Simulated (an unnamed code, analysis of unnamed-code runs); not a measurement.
# Na-H pair in ZnO: local vibrational mode against experiment, part 2 of 2

Aim: the local vibrational mode of the Na-H pair in ZnO, to be set beside the measurement. Set-up: HSE06, 32-site cell, PBE lattice, 420 eV, k: the zone centre alone, anharmonic cut. The model is a cell of 32 host atoms with Na put on another atom's site and H put in between. The frequencies come from force constants among the defect atom and its neighbours, with the masses of the isotopes named. Exact exchange opens the gap, stiffens bonds and lessens the self-interaction error, at many times the cost.

unnamed code; HSE06, 32-site cell, PBE lattice, 420 eV, k: the zone centre alone, anharmonic cut.

So far: The starting structure; Relaxation, charge 0.

In doubt: the hybrid run may have settled on a false gap or state (step 2), so the values of those runs are not to be relied on.

## Step 2: Relaxation, charge 0 (continued)

Level of this step: plane-wave PAW DFT, HSE06; relaxation of all atoms of a defect supercell (unnamed code).

The steps of the relaxation:

```
step  energy less that of the first step (eV)  largest force component (eV/Å)
   1                                   0.0000                          3.4379
   2                                  -1.3142                          2.3696
   3                                  -1.9020                          0.4201
   4                                  -1.9315                          0.0750
   5                                  -1.9346                          0.0411
   6                                  -1.9351                          0.0096
   7                                  -1.9351                          0.0096
```

The atoms that moved most (Å, from the sites as typed, ahead of the random displacement, the mean shift of all atoms taken out):

```
atom      dx      dy      dz  length
 O15   0.002   0.002   0.414   0.414
 H33   0.007   0.008   0.369   0.369
Zn29   0.149   0.087   0.003   0.173
Zn13  -0.146   0.084   0.006   0.169
 Zn5   0.000  -0.168   0.008   0.168
Zn10  -0.003  -0.002   0.144   0.144
  O4   0.001  -0.108  -0.069   0.129
 O28   0.094   0.055  -0.068   0.128
```

The relaxed structure:

```xyz
33
Lattice="6.5590 0.0000 0.0000 -3.2795 5.6803 0.0000 0.0000 0.0000 10.5865" Properties=species:S:1:pos:R:3 pbc="T T T"
Zn    0.0005    1.8630    2.6683
Zn    1.6545    0.9513    0.0038
O     1.6521    0.9498    1.9469
O     0.0016    1.7825    4.5832
Zn    0.0013    1.7234    7.9477
Zn    1.6171    0.9301    5.1894
O     1.6419    0.9456    7.2396
O     0.0004    1.9040    9.9205
Zn   -1.6623    4.7437    2.6693
Zn   -0.0017    3.7825    0.1432
O     0.0012    3.7840    2.0466
O    -1.7317    4.7846    4.5843
Zn   -1.7850    4.8156    7.9455
Na    0.0018    3.7834    5.3308
O     0.0028    3.7863    7.7129
O    -1.6269    4.7232    9.9190
Zn    3.2799    1.8903    2.6395
Zn    4.9041    0.9506    0.0035
O     4.9089    0.9501    1.9469
O     3.2804    1.8909    4.6196
Zn    3.2806    1.8909    7.9024
Zn    4.9434    0.9320    5.1877
O     4.9195    0.9475    7.2389
O     3.2799    1.8905    9.8725
Zn    1.6631    4.7435    2.6698
Zn    3.2782    3.7672    0.0032
O     3.2801    3.7713    1.9468
O     1.7346    4.7857    4.5850
Zn    1.7901    4.8179    7.9426
Zn    3.2808    3.8112    5.1880
O     3.2817    3.7822    7.2385
O     1.6272    4.7232    9.9168
H     0.0079    3.7923    8.6750
```

Neighbours of the ideal centre at the end:

```
atom  distance (Å)
 O15         0.913
Na14         1.469
 H33         1.875
Zn13         2.357
Zn29         2.361
 Zn5         2.361
 O12         2.984
 O28         2.985
  O4         2.988
```

Neighbours of the added atoms: H33: O15 0.96, Zn10 2.05, Zn29 2.18 Å.

Numbers from this step:

```
free energy : -60365.1060 eV
```

The relaxation ends 59 meV an atom lower than the displaced start, with a largest force component of 0.0096 eV/Å.

## Step 3: Local vibrational modes

A local mode lives on the defect and the atoms next to it, so only the sites listed in the input are displaced, which costs far fewer SCF runs than the whole cell would.

This step: plane-wave PAW DFT, HSE06; finite-displacement force constants among the atoms nearest to a defect, the others at rest.

modes/input.yaml reads:

```yaml
crystal:
  lattice:
    - [6.55903995, 0.0, 0.0]
    - [-3.27951997, 5.68029522, 0.0]
    - [0.0, 0.0, 10.58650209]
  atoms:
    - { symbol: Zn, position: [0.164071159, 0.327979669, 0.252047595] }
    - { symbol: Zn, position: [0.335980808, 0.167478903, 0.000358829] }
[... 1 atom line left out ...]
    - { symbol: O, position: [0.157147236, 0.313802788, 0.432927393] }
    - { symbol: Zn, position: [0.151897642, 0.30340064, 0.750740693] }
[... 1 atom line left out ...]
    - { symbol: O, position: [0.333554137, 0.166468338, 0.683849904] }
[... 4 atom lines left out ...]
    - { symbol: O, position: [0.157149676, 0.842322669, 0.433034732] }
    - { symbol: Zn, position: [0.151737327, 0.847770584, 0.750530566] }
    - { symbol: Na, position: [0.333308247, 0.666054881, 0.503549108] }
    - { symbol: O, position: [0.333710392, 0.666566431, 0.728563081] }
[... 7 atom lines left out ...]
    - { symbol: O, position: [0.833435764, 0.166801539, 0.683782041] }
[... 4 atom lines left out ...]
    - { symbol: O, position: [0.685716486, 0.842513978, 0.433100003] }
    - { symbol: Zn, position: [0.69701391, 0.84818036, 0.750256291] }
[... 1 atom line left out ...]
    - { symbol: O, position: [0.833257139, 0.665850535, 0.683744673] }
[... 1 atom line left out ...]
    - { symbol: H, position: [0.33500947, 0.667616251, 0.819440652] }
basis:
  ecutwfc: 420
  xc_grid: 2
hamiltonian:
  xc: hse06
kpoints:
  mp_grid: { grid: [1, 1, 1] }
scf:
  occupations: { method: fermi_dirac, width: 0.01 }
  max_iter: 120
output: {}
checkpoint:
  read: "../relax.run"
phonons:
  supercell: [1, 1, 1]
  displaced_sites: [14, 32]
```

On the command line:

```sh
$ dft run input.yaml --threads 4 --pin off --max-ram 7536MiB --backend cpu --events-out ev --progress --plain --runs-dir out
```

Numbers of over 12 decimals in the logs are rounded to 6 here.

Output:

```text
[...]
Warning: basis.xc_grid 2: finite-displacement phonons take 3 at the least, and a number is run as typed, so the frequencies can be off [figures from the program's tests cut]. [...]
[...]
Crystal: 33 atoms, lattice volume = 394.424 Å³
Basis set: ecut = 420 eV, 7607 PW (Γ), exchange–correlation on 90×90×144 points (8 copies of the dense FFT grid, shifted against one another)
Bands: 176, of which v1, the nominal top of the filled ones, is band 143 counted from 1 (142 counted from 0)
Symmetry: 1 space group operations
k-points: 1
[...]
Stability of the state it starts from, as read at its close in the unpolarized treatment: not read, because the functional holds exact exchange (a hybrid, or Hartree-Fock), whose exchange loop this test does not read (fock_operator)
[...]
Frozen-core exchange: fock
[...]
max |Σ_I F_I| component: 6.98e-4 eV/Å
--- Band table (eV) ---
[...]
--- Phonons: 12 displaced members + reference (amplitude 0.0025 Å, Σ member SCF iterations 185) ---
  symmetry images taken by strict's conditions (phonons.symmetry_images: auto; settled by no image being taken that strict refuses)
  force constants formed among 2 of 33 sites (O 14, H 32); the other 31 at rest. The modes move the named sites alone.
  the frequencies, the zero-point energy and the sums are of the block with the acoustic sum rule laid on its rows. Row sums over every site: 8.9e-3 eV/Å² at the most
  transpose residual: 4.1e-5 eV/Å²
  largest component of a force at the reference: 5.3e-3 eV/Å on a named site, 9.6e-3 eV/Å on a site at rest
  frequencies among the named sites at Γ of the cell (cm⁻¹): 324.91 356.96 357.61 686.98 687.50 3775.39
  unstable modes among the named sites: 0
  frequencies as built, with no sum rule (cm⁻¹): 325.14 356.95 357.60 686.98 687.50 3775.41
  zero-point energy: 0.383691 eV/cell   skipped modes (ω ≤ 0): 0
  not written: the harmonic force-constant file, the file of eigenvectors (these modes' are written with the force constants), the density of states and the dispersion, which are of every site
[key lines of the parts left out:]
Free energy (F): -60365.105970 eV
Fermi energy:    6.917593 eV
```

It took 4.7 min on 4 threads of Arm Neoverse V2, shared host; peak memory 0.96 GiB; 17 min of CPU time.

This step gave:

```
free energy : -60365.1060 eV
```

The modes with the largest weight on the probed atoms (the light atom of a pair), for the masses of each isotope. Modes of the displaced atoms (local only where they lie over the host's phonons):

```
isotopes  mode (cm⁻¹)  share of the defect atoms
       H         3776                      0.945
       H        687.6                      0.984
       H          687                      0.985
       D         2744                      0.894
       D        492.4                      0.926
       D        491.6                      0.931
```

## Step 4: Point 1 along the mode

A light atom samples the curved part of its well, so the energy is mapped along the mode and the one-dimensional Schrödinger equation solved on it.

This step: plane-wave PAW DFT, HSE06; single point of a defect supercell.

cut0/input.yaml, as its differences from modes/input.yaml of step 3:

```diff
@@ -17,3 +17,3 @@
     - { symbol: Na, position: [0.333308247, 0.666054881, 0.503549108] }
-    - { symbol: O, position: [0.333710392, 0.666566431, 0.728563081] }
+    - { symbol: O, position: [0.333732574, 0.666584343, 0.730136533] }
 [... 7 atom lines left out ...]
@@ -26,3 +26,3 @@
 [... 1 atom line left out ...]
-    - { symbol: H, position: [0.33500947, 0.667616251, 0.819440652] }
+    - { symbol: H, position: [0.334699583, 0.667365144, 0.793514356] }
 basis:
@@ -37,7 +37,5 @@
   max_iter: 120
-output: {}
+output:
+  forces: true
 checkpoint:
   read: "../relax.run"
-phonons:
-  supercell: [1, 1, 1]
-  displaced_sites: [14, 32]
```

Output:

```text
[...]
Warning: checkpoint.read: the run can stay near the saved state's solution: 2 site(s) moved relative to the saved geometry (max |Δs| = 2.593e-2 fractional); [...]
[...]
Crystal: 33 atoms, lattice volume = 394.424 Å³
Basis set: ecut = 420 eV, 7607 PW (Γ), exchange–correlation on 90×90×144 points (8 copies of the dense FFT grid, shifted against one another)
Bands: 176, of which v1, the nominal top of the filled ones, is band 143 counted from 1 (142 counted from 0)
Symmetry: 1 space group operations
[...]
k-points: 1
[...]
SCF iter   8: F=-60362.026072 eV  HF=-60362.026076 eV  |F-HF|=3.72e-6  |Δ(HF+E_count)|=   6.70e-7  Δρ=3.93e-5  dr2=5.17e-6  ethr=9.38e-9  ⟨swp⟩=4.0  Hψ=427  notcnv=0
SCF 1 stopped early in 8 iterations: F = -60362.026072 eV  dr2 = 5.17e-6
[...]
Frozen-core exchange: fock
[...]
Free energy (F): -60360.465925 eV
[...]
Internal energy: -60360.465925 eV  (E = F + TS)
E sigma→0 (E₀):  -60360.465925 eV
Fermi energy:    6.914285 eV
[...]
--- Forces (eV/Å), atoms counted from 1 ---
  atom   1  Zn     0.00378494     0.00999498    -0.02045718
  atom   2  Zn    -0.01398745    -0.00860635    -0.01585041
  [... 1 atom left out ...]
  atom   4  O     -0.00190081     0.00129078     0.02042992
  atom   5  Zn     0.00052979    -0.15524609     0.06304302
  [... 6 atoms left out ...]
  atom  12  O      0.00220454    -0.00144166     0.02106820
  atom  13  Zn    -0.13624652     0.08140469     0.06798190
  atom  14  Na    -0.00160399     0.00248278     0.01344108
  atom  15  O     -0.26532448    -0.31091223   -46.59480966
  [... 12 atoms left out ...]
  atom  28  O     -0.00157352    -0.00209227     0.01819743
  atom  29  Zn     0.14174151     0.08131620     0.07303795
  [... 1 atom left out ...]
  atom  31  O     -0.00114461     0.00660030    -0.00277364
  [... 1 atom left out ...]
  atom  33  H      0.25737087     0.30104891    46.99487726
  max |Σ_I F_I| component: 2.97e-3 eV/Å
--- Band table (eV) ---
[...]
```

Elapsed: 21 s, on 4 threads; peak memory 0.92 GiB; 73 s of CPU time.

Numbers from this step:

```yaml
free_energy: -60360.4659 eV
```

The other runs of this kind differ in structure, charge or spin alone:

```
                   run    outcome  energy less the first (eV)  moment (μB)  time
point 1 along the mode  converged                      0.0000         0.00  21 s
point 2 along the mode  converged                     -2.6762         0.00  24 s
point 3 along the mode  converged                     -3.8851         0.00  26 s
point 4 along the mode  converged                     -4.4837         0.00  26 s
point 5 along the mode  converged                     -4.5280         0.00  26 s
point 6 along the mode  converged                     -4.2574         0.00  27 s
point 7 along the mode  converged                     -3.9249         0.00  26 s
point 8 along the mode  converged                     -3.4987         0.00  26 s
point 9 along the mode  converged                     -3.0536         0.00  27 s
```

## Step 5: Anharmonic fundamental

Analysis of the runs above: one-dimensional Schroedinger equation on a polynomial through HSE06 energies along the local mode.

It gives:

| Quantity | Value |
| --- | --- |
| stretch | 3615 cm⁻¹ |
| stretch harmonic | 3776 cm⁻¹ |

The energy by normal coordinate:

```
normal coordinate (amu½ Å)  energy (eV)
                    -0.283         4.64
                    -0.208         1.96
                    -0.142        0.755
                    -0.071        0.156
                     0.000            0
                     0.071        0.112
                     0.142        0.383
                     0.208        0.715
                     0.283         1.14
                     0.359         1.59
```

## Step 6: Results

```yaml
distance_from_the_defect_atom_to_its_nearest_neighbour: 0.962 Å
o_h_stretch_1h: 3615 cm⁻¹
time_of_the_whole_chain: 11 min on 4 threads
```

What this shows: O-H stretch, 1H: computed 3615 cm⁻¹, measured 3304 cm⁻¹; 311 cm⁻¹ (9 %) above the measurement. The anharmonic cut moves the O-H stretch, 1H from 3776 to 3615 cm⁻¹; a straight cut leaves out the coupling to the other modes. Only the named neighbours move, so modes near the host's band are approximate. Limits: the zone centre alone is a coarse sampling for this cell; the periodic copies of the defect are only 6.6 Å apart.

[Logs are printed without paths, hosts, clocks, repeated set-up lines and the standing remarks that a program may print on its own settings, such as how far it seeks lower states.]

[Hosts, paths, dates, database ids (printed as entryN), source tags and the programs' standing remarks are cut or masked in the printed files.]

[For some hosts the program warned that the k-mesh of the response run may be too coarse for force constants and the static dielectric constant; such warnings are not shown here.]
